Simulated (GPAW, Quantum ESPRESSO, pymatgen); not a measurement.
# WC: a ladder of relaxations against experiment

A determination of WC (doi:10.1063/1.3481667, 2010; from the Crystallography Open Database) has the symmetry P-6m2 by its coordinates and, in the standard setting, a = 2.9059 Å, c = 2.8377 Å, at 300 K. Of 2 other database entries left by a screen for date, conditions and known doubts (one for each paper, copies merged, outliers from papers on other subjects dropped), 2 agree within 0.3 % on the edges; their volumes differ by -0.5 to 0.0 %. The calculations give a static lattice, without the thermal and zero-point expansion that the measured cell holds, so a cell somewhat smaller than measured can be the better one. The base settings aren't converged: a higher cutoff moves the PBE volume by +0.7 %. How near does each level of theory come, and at what cost?

Calculated with Quantum ESPRESSO 7.5; plane-wave DFT, scalar-relativistic, without spin-orbit coupling; levels PBE, LDA, vdW-DF-cx, rVV10, rev-vdW-DF2 and PBE-D3(BJ), program as each step says.

## (1) The structure

Symmetry: P-6m2, No. 187, hexagonal system. The conventional cell has a = 2.906 Å, b = 2.906 Å, c = 2.838 Å, α = 90.00°, β = 90.00°, γ = 120.00°. W has 6 C at 2.20 Å nearest. Nearest to C lie 6 W at 2.20 Å. Farther neighbours are not listed.

## (2) PBE, the base run (Quantum ESPRESSO, GBRV 1.5 ultrasoft)

PBE is the base level; it sets the cell against which the other runs are read. The cutoff is 544 eV.

Contents of pw.in:

```
&control
  calculation = 'vc-relax'
  pseudo_dir = './'
  outdir = './tmp'
  disk_io = 'none'
  tstress = .true.
  tprnfor = .true.
  forc_conv_thr = 3.89e-04
  etot_conv_thr = 1.0e-4
  nstep = 60
/
&system
  ibrav = 0
  nat = 2
  ntyp = 2
  ecutwfc = 40
  ecutrho = 240
  occupations = 'smearing'
  smearing = 'fd'
  degauss = 0.00367
/
&electrons
  conv_thr = 1.0e-08
  mixing_beta = 0.4
  electron_maxstep = 120
/
&ions
/
&cell
  press_conv_thr = 0.15
/
ATOMIC_SPECIES
  W 183.840 w_pbe_v1.2.uspp.F.UPF
  C 12.011 c_pbe_v1.2.uspp.F.UPF
CELL_PARAMETERS angstrom
  2.90590000 0.00000000 0.00000000
  -1.45295000 2.51658322 0.00000000
  0.00000000 0.00000000 2.83767000
ATOMIC_POSITIONS crystal
  W 0.00000000 0.00000000 0.00000000
  C 0.66666667 0.33333333 0.50000000
K_POINTS automatic
  13 13 12 0 0 0
```

Launch:

```sh
$ OMP_NUM_THREADS=1 mpirun -n 4 pw.x -nk 4 -in pw.in > pw.x.log
```

Log:

```text
Program PWSCF v.7.5 starts

     This program is part of the open-source Quantum ESPRESSO suite
     for quantum simulation of materials; please cite
         "P. Giannozzi et al., J. Phys.:Condens. Matter 21 395502 (2009);
         "P. Giannozzi et al., J. Phys.:Condens. Matter 29 465901 (2017);
         "P. Giannozzi et al., J. Chem. Phys. 152 154105 (2020);
          URL
     in publications or presentations arising from this work. More details at

     Parallel version (MPI & OpenMP), running on       4 processor cores
     Number of MPI processes:                 4
     Threads/MPI process:                     1

     MPI processes distributed on     1 nodes
     26634 MiB available memory on the printing compute node when the environment starts

     Current dimensions of program PWSCF are:
     Max number of different atomic species (ntypx) = 10
     Max number of k-points (npk) =  40000
     Max angular momentum in pseudopotentials (lmaxx) =  4
     Message from routine setup:
     using ibrav=0 with symmetry is DISCOURAGED, use correct ibrav instead

     K-points division:     npool     =       4
     Subspace diagonalization in iterative solution of the eigenvalue problem:
     a serial algorithm will be used

     G-vector sticks info
     --------------------
     sticks:   dense  smooth     PW     G-vecs:    dense   smooth      PW
     Sum         499     337    109                 8817     4785     889

     Using Slab Decomposition

     bravais-lattice index     =            0
     lattice parameter (alat)  =       5.4914  a.u.
     unit-cell volume          =     140.0395 (a.u.)^3
     number of atoms/cell      =            2
     number of atomic types    =            2
     number of electrons       =        18.00
     number of Kohn-Sham states=           13
     kinetic-energy cutoff     =      40.0000  Ry
     charge density cutoff     =     240.0000  Ry
     scf convergence threshold =      1.0E-08
     mixing beta               =       0.4000
     number of iterations used =            8  plain     mixing
     energy convergence thresh.=      1.0E-04
     force convergence thresh. =      3.9E-04
     press convergence thresh. =      1.5E-01
     Exchange-correlation= SLA  PW   PBE  PBE
                           (   1   4   3   4   0   0   0)
     nstep                     =           60

     celldm(1)=   5.491355  celldm(2)=   0.000000  celldm(3)=   0.000000
     celldm(4)=   0.000000  celldm(5)=   0.000000  celldm(6)=   0.000000

     crystal axes: (cart. coord. in units of alat)
               a(1) = (   1.000000   0.000000   0.000000 )
               a(2) = (  -0.500000   0.866025   0.000000 )
               a(3) = (   0.000000   0.000000   0.976520 )

     reciprocal axes: (cart. coord. in units 2 pi/alat)
               b(1) = (  1.000000  0.577350 -0.000000 )
               b(2) = (  0.000000  1.154701  0.000000 )
               b(3) = (  0.000000 -0.000000  1.024044 )

     PseudoPot. # 1 for W  read from file:
     ./w_pbe_v1.2.uspp.F.UPF
     Pseudo is Ultrasoft + core correction, Zval = 14.0
     Generated by new atomic code, or converted to UPF format
     Using radial grid of  923 points,  8 beta functions with:
                l(1) =   0
                l(2) =   0
                l(3) =   0
                l(4) =   1
                l(5) =   1
                l(6) =   2
                l(7) =   2
                l(8) =   3
     Q(r) pseudized with  6 coefficients,  rinner =    1.350   1.350   1.350
                                                       1.350   1.350   1.350
                                                       1.350

     PseudoPot. # 2 for C  read from file:
     ./c_pbe_v1.2.uspp.F.UPF
     Pseudo is Ultrasoft + core correction, Zval =  4.0
     Generated by new atomic code, or converted to UPF format
     Using radial grid of  721 points,  4 beta functions with:
                l(1) =   0
                l(2) =   0
[...]
Q(r) pseudized with  8 coefficients,  rinner =    1.100   1.100   1.100

     atomic species   valence    mass     pseudopotential
     W                14.00   183.84000     W ( 1.00)
     C                 4.00    12.01100     C ( 1.00)

     12 Sym. Ops. (no inversion) found

   Cartesian axes

     site n.     atom                  positions (alat units)
         1        W      tau(   1) = (   0.0000000   0.0000000   0.0000000  )
         2        C      tau(   2) = (   0.5000000   0.2886751   0.4882601  )

     number of k points=   147  Fermi-Dirac smearing, width (Ry)=  0.0037
     [... k-point list left out ...]

     Dense  grid:     8817 G-vectors     FFT dimensions: (  27,  27,  27)

     Smooth grid:     4785 G-vectors     FFT dimensions: (  24,  24,  24)

     Estimated max dynamical RAM per process >      35.69 MB

     Estimated total dynamical RAM >     136.29 MB

     Initial potential from superposition of free atoms

     starting charge      17.8996, renormalised to      18.0000

     negative rho (up, down):  6.265E-02 0.000E+00
     Starting wfcs are   17 randomized atomic wfcs

     total cpu time spent up to now is        1.0 secs

     per-process dynamical memory:    28.2 Mb

     Self-consistent Calculation

[...]
number of iterations used =            8  plain     mixing
     press convergence thresh. =      1.5E-01
     Exchange-correlation= SLA  PW   PBE  PBE
                           (   1   4   3   4   0   0   0)

     celldm(1)=   5.491355  celldm(2)=   0.000000  celldm(3)=   0.000000
     celldm(4)=   0.000000  celldm(5)=   0.000000  celldm(6)=   0.000000

     crystal axes: (cart. coord. in units of alat)
               a(1) = (   1.003569   0.000000  -0.000000 )
               a(2) = (  -0.501784   0.869116   0.000000 )
               a(3) = (  -0.000000   0.000000   0.978185 )

     reciprocal axes: (cart. coord. in units 2 pi/alat)
               b(1) = (  0.996444  0.575297 -0.000000 )
               b(2) = ( -0.000000  1.150594 -0.000000 )
               b(3) = (  0.000000  0.000000  1.022301 )

     PseudoPot. # 1 for W  read from file:
     ./w_pbe_v1.2.uspp.F.UPF
     Pseudo is Ultrasoft + core correction, Zval = 14.0
     Generated by new atomic code, or converted to UPF format
     Using radial grid of  923 points,  8 beta functions with:
[...]
l(8) =   3
     Q(r) pseudized with  6 coefficients,  rinner =    1.350   1.350   1.350
                                                       1.350   1.350   1.350
                                                       1.350

     PseudoPot. # 2 for C  read from file:
     ./c_pbe_v1.2.uspp.F.UPF
     Pseudo is Ultrasoft + core correction, Zval =  4.0
     Generated by new atomic code, or converted to UPF format
     Using radial grid of  721 points,  4 beta functions with:
                l(1) =   0
                l(2) =   0
                l(3) =   1
                l(4) =   1
     Q(r) pseudized with  8 coefficients,  rinner =    1.100   1.100   1.100

     atomic species   valence    mass     pseudopotential
     W                14.00   183.84000     W ( 1.00)
     C                 4.00    12.01100     C ( 1.00)

     12 Sym. Ops. (no inversion) found

   Cartesian axes

     site n.     atom                  positions (alat units)
         1        W      tau(   1) = (   0.0000000   0.0000000  -0.0000000  )
         2        C      tau(   2) = (   0.5017844   0.2897053   0.4890926  )

     number of k points=   147  Fermi-Dirac smearing, width (Ry)=  0.0037
     [... k-point list left out ...]

     Dense  grid:     8817 G-vectors     FFT dimensions: (  27,  27,  27)

     Smooth grid:     4857 G-vectors     FFT dimensions: (  24,  24,  24)

     Estimated max dynamical RAM per process >      35.87 MB

     Estimated total dynamical RAM >     137.03 MB

     Initial potential from superposition of free atoms

     starting charge      17.8996, renormalised to      18.0000

[...]
Starting wfcs are   17 randomized atomic wfcs

[...]
per-process dynamical memory:    42.6 Mb

     Self-consistent Calculation

[...]
total energy              =    -170.64752183 Ry
[...]
iteration #  6     ecut=    40.00 Ry     beta= 0.40
     Davidson diagonalization with overlap
     ethr =  6.50E-08,  avg # of iterations =  2.0

[...]
total cpu time spent up to now is       21.8 secs

     total energy              =    -170.64752378 Ry
     estimated scf accuracy    <       0.00000065 Ry

     iteration #  7     ecut=    40.00 Ry     beta= 0.40
     Davidson diagonalization with overlap
     ethr =  3.61E-09,  avg # of iterations =  2.1

[...]
total cpu time spent up to now is       22.2 secs

     total energy              =    -170.64752385 Ry
     estimated scf accuracy    <       0.00000007 Ry

     iteration #  8     ecut=    40.00 Ry     beta= 0.40
     Davidson diagonalization with overlap
     ethr =  3.79E-10,  avg # of iterations =  2.8

     negative rho (up, down):  6.596E-02 0.000E+00

     total cpu time spent up to now is       22.8 secs

     total energy              =    -170.64752386 Ry
     estimated scf accuracy    <          1.2E-09 Ry

     iteration #  9     ecut=    40.00 Ry     beta= 0.40
     Davidson diagonalization with overlap
     ethr =  6.73E-12,  avg # of iterations =  3.2

     negative rho (up, down):  6.596E-02 0.000E+00

     total cpu time spent up to now is       23.3 secs

     total energy              =    -170.64752386 Ry
     estimated scf accuracy    <          1.3E-09 Ry

     iteration # 10     ecut=    40.00 Ry     beta= 0.40
     Davidson diagonalization with overlap
     ethr =  6.73E-12,  avg # of iterations =  2.0

     negative rho (up, down):  6.596E-02 0.000E+00

     total cpu time spent up to now is       23.8 secs

     End of self-consistent calculation
     [... eigenvalues left out ...]
     the Fermi energy is    20.4438 ev

!    total energy              =    -170.64752386 Ry
     estimated scf accuracy    <          4.5E-11 Ry
     smearing contrib. (-TS)   =      -0.00020746 Ry
     internal energy E=F+TS    =    -170.64731640 Ry

     The total energy is F=E-TS. E is the sum of the following terms:
     one-electron contribution =     -11.30373293 Ry
     hartree contribution      =      17.21399879 Ry
     xc contribution           =     -44.92405928 Ry
     ewald contribution        =    -131.63352298 Ry

     convergence has been achieved in  10 iterations

     negative rho (up, down):  6.596E-02 0.000E+00

     Forces acting on atoms (cartesian axes, Ry/au):

     atom    1 type  1   force =     0.00000000    0.00000000   -0.00000000
     atom    2 type  2   force =     0.00000000    0.00000000    0.00000000

     Total force =     0.000000     Total SCF correction =     0.000000

     Computing stress (Cartesian axis) and pressure

     negative rho (up, down):  6.596E-02 0.000E+00
          total   stress  (Ry/bohr**3)                   (kbar)     P=        0.36
   0.00000278   0.00000000   0.00000000            0.41        0.00        0.00
   0.00000000   0.00000278   0.00000000            0.00        0.41        0.00
  -0.00000000  -0.00000000   0.00000181           -0.00       -0.00        0.27

     Message from routine punch:
     Nothing written, as per user request (disk_io='none')

     [... timings left out ...]
=------------------------------------------------------------------------------=
   JOB DONE.
=------------------------------------------------------------------------------=
```

It took 25 s on 4 MPI ranks of Arm Neoverse V1, shared host; peak memory 0.3 GiB; 98 s of CPU time.

Step by step:

| step | energy less that of the first step (eV) | largest force (eV/Å) | volume (Å³) |
| --- | --- | --- | --- |
| 1 | 0.0000 | 0.0000 | 20.75 |
| 2 | 0.0001 | 0.0000 | 21.13 |
| 3 | -0.0020 | 0.0000 | 20.94 |
| 4 | -0.0021 | 0.0000 | 20.94 |
| 5 | -0.0021 | 0.0000 | 20.94 |
| 6 | -0.0055 | 0.0000 | 20.94 |

| conventional cell, symmetrised | before | after | change |
| --- | --- | --- | --- |
| a (Å) | 2.906 | 2.916 | +0.4 % |
| b (Å) | 2.906 | 2.916 | +0.4 % |
| c (Å) | 2.838 | 2.843 | +0.2 % |
| volume (Å³/atom) | 10.38 | 10.47 | +0.9 % |

Final coordinates:

```xyz
2
Lattice="2.9163 0.0000 0.0000 -1.4581 2.5256 0.0000 0.0000 0.0000 2.8425" Properties=species:S:1:pos:R:3 pbc="T T T"
W     0.0000    0.0000    0.0000
C     1.4581    0.8419    1.4213
```

Quantum ESPRESSO ends a cell relaxation with one calculation on a basis chosen anew, whose energy isn't comparable with those of the walk. The program keeps the symmetry of the start, so no distortion to lower symmetry was tested.

Conventional cell: a = 2.9163 Å (+0.36 %), c = 2.8425 Å (+0.17 %); volume 10.468 Å³ an atom.

PBE: volume error +0.9 %.

## (3) LDA

LDA binds too strongly as a rule, so it should give a small cell.

Edit pw.in of step 2 so:

```diff
@@ -32,4 +32,4 @@
 ATOMIC_SPECIES
-  W 183.840 w_pbe_v1.2.uspp.F.UPF
-  C 12.011 c_pbe_v1.2.uspp.F.UPF
+  W 183.840 w_lda_v1.2.uspp.F.UPF
+  C 12.011 c_lda_v1.2.uspp.F.UPF
 CELL_PARAMETERS angstrom
```

Log:

```text
[banner, memory and clock lines left out]
Program PWSCF v.7.5 starts

          URL

     Message from routine setup:
     using ibrav=0 with symmetry is DISCOURAGED, use correct ibrav instead

     G-vector sticks info

     bravais-lattice index     =            0
     lattice parameter (alat)  =       5.4914  a.u.
     unit-cell volume          =     140.0395 (a.u.)^3
     number of atoms/cell      =            2
[...]
Computing stress (Cartesian axis) and pressure

     negative rho (up, down):  6.310E-02 0.000E+00
          total   stress  (Ry/bohr**3)                   (kbar)     P=       -1.50
[...]
-0.00000000  -0.00000997   0.00000000           -0.00       -1.47        0.00
   0.00000000  -0.00000000  -0.00001060            0.00       -0.00       -1.56

     Message from routine punch:
     Nothing written, as per user request (disk_io='none')

     [... timings left out ...]
[key lines of the parts left out:]
!    total energy              =    -170.79403620 Ry
the Fermi energy is    20.9992 ev
convergence has been achieved in  10 iterations
```

Wall time 24 s (4 MPI ranks); peak memory 0.3 GiB.

Conventional cell: a = 2.8800 Å (-0.89 %), c = 2.8089 Å (-1.02 %); volume 10.088 Å³ an atom.

LDA: volume error -2.8 %, against +0.9 % for PBE; the edges move by 1.24 % at most.

## (4) vdW-DF-cx

vdW-DF-cx is a nonlocal functional that holds dispersion in the density itself; it runs on the PBE potentials.

Edit pw.in of step 3 so:

```diff
@@ -20,2 +20,3 @@
   degauss = 0.00367
+  input_dft = 'vdw-df-cx'
 /
@@ -32,4 +33,4 @@
 ATOMIC_SPECIES
-  W 183.840 w_lda_v1.2.uspp.F.UPF
-  C 12.011 c_lda_v1.2.uspp.F.UPF
+  W 183.840 w_pbe_v1.2.uspp.F.UPF
+  C 12.011 c_pbe_v1.2.uspp.F.UPF
 CELL_PARAMETERS angstrom
```

Log:

```text
[banner, memory and clock lines left out]
Program PWSCF v.7.5 starts

          URL

     IMPORTANT: XC functional enforced from input :
     Exchange-correlation= VDW-DF-CX
                           (   1   4  27   0   1   0   0)
     Any further DFT definition will be discarded
     Please, verify this is what you really want

     Message from routine setup:
     using ibrav=0 with symmetry is DISCOURAGED, use correct ibrav instead

[...]
0.00000000  -0.00000000  -0.00000244            0.00       -0.00       -0.36

     Message from routine punch:
     Nothing written, as per user request (disk_io='none')

     [... timings left out ...]
Note: The following floating-point exceptions are signalling: IEEE_UNDERFLOW_FLAG
Note: The following floating-point exceptions are signalling: IEEE_UNDERFLOW_FLAG
Note: The following floating-point exceptions are signalling: IEEE_UNDERFLOW_FLAG
Note: The following floating-point exceptions are signalling: IEEE_UNDERFLOW_FLAG
[key lines of the parts left out:]
!    total energy              =    -170.53971629 Ry
the Fermi energy is    20.7047 ev
convergence has been achieved in  10 iterations
```

Wall time 41 s (4 MPI ranks); peak memory 0.33 GiB.

Conventional cell: a = 2.8987 Å (-0.25 %), c = 2.8309 Å (-0.24 %); volume 10.300 Å³ an atom.

vdW-DF-cx: volume error -0.7 %, against +0.9 % for PBE; the edges move by 0.60 % at most.

## (5) PBE, fixed cell

Holding the measured cell shows how hard the functional pushes on it.

Edit pw.in of step 4 so:

```diff
@@ -1,3 +1,3 @@
 &control
-  calculation = 'vc-relax'
+  calculation = 'relax'
   pseudo_dir = './'
@@ -20,3 +20,2 @@
   degauss = 0.00367
-  input_dft = 'vdw-df-cx'
 /
@@ -28,5 +27,2 @@
 &ions
-/
-&cell
-  press_conv_thr = 0.15
 /
```

Log:

```text
[banner, memory and clock lines left out]
Program PWSCF v.7.5 starts

          URL

     Message from routine setup:
     using ibrav=0 with symmetry is DISCOURAGED, use correct ibrav instead

     G-vector sticks info

     bravais-lattice index     =            0
     lattice parameter (alat)  =       5.4914  a.u.
     unit-cell volume          =     140.0395 (a.u.)^3
     number of atoms/cell      =            2
[...]
bfgs converged in   1 scf cycles and   0 bfgs steps
     (criteria: energy <  1.0E-04 Ry, force <  3.9E-04 Ry/Bohr)

     End of BFGS Geometry Optimization

     Final energy             =    -170.6471164521 Ry
Begin final coordinates

ATOMIC_POSITIONS (crystal)
W                0.0000000000        0.0000000000        0.0000000000
C                0.6666666700        0.3333333300        0.5000000000
End final coordinates

     Message from routine punch:
     Nothing written, as per user request (disk_io='none')

     [... timings left out ...]
[key lines of the parts left out:]
!    total energy              =    -170.64711645 Ry
the Fermi energy is    20.6552 ev
convergence has been achieved in   8 iterations
```

It took 5.9 s on 4 MPI ranks; peak memory 0.27 GiB; 23 s of CPU time.

Fixed cell: the pressure is +3.5 GPa, so this level wants a larger cell.

[end of part 1 of 2]

[Logs are printed without paths, hosts, clocks, repeated set-up lines and the standing remarks that a program may print on its own settings, such as how far it seeks lower states.]

[Hosts, paths, dates, database ids (printed as entryN), source tags and the programs' standing remarks are cut or masked in the printed files.]

[Quantum ESPRESSO's closing line is left out.]
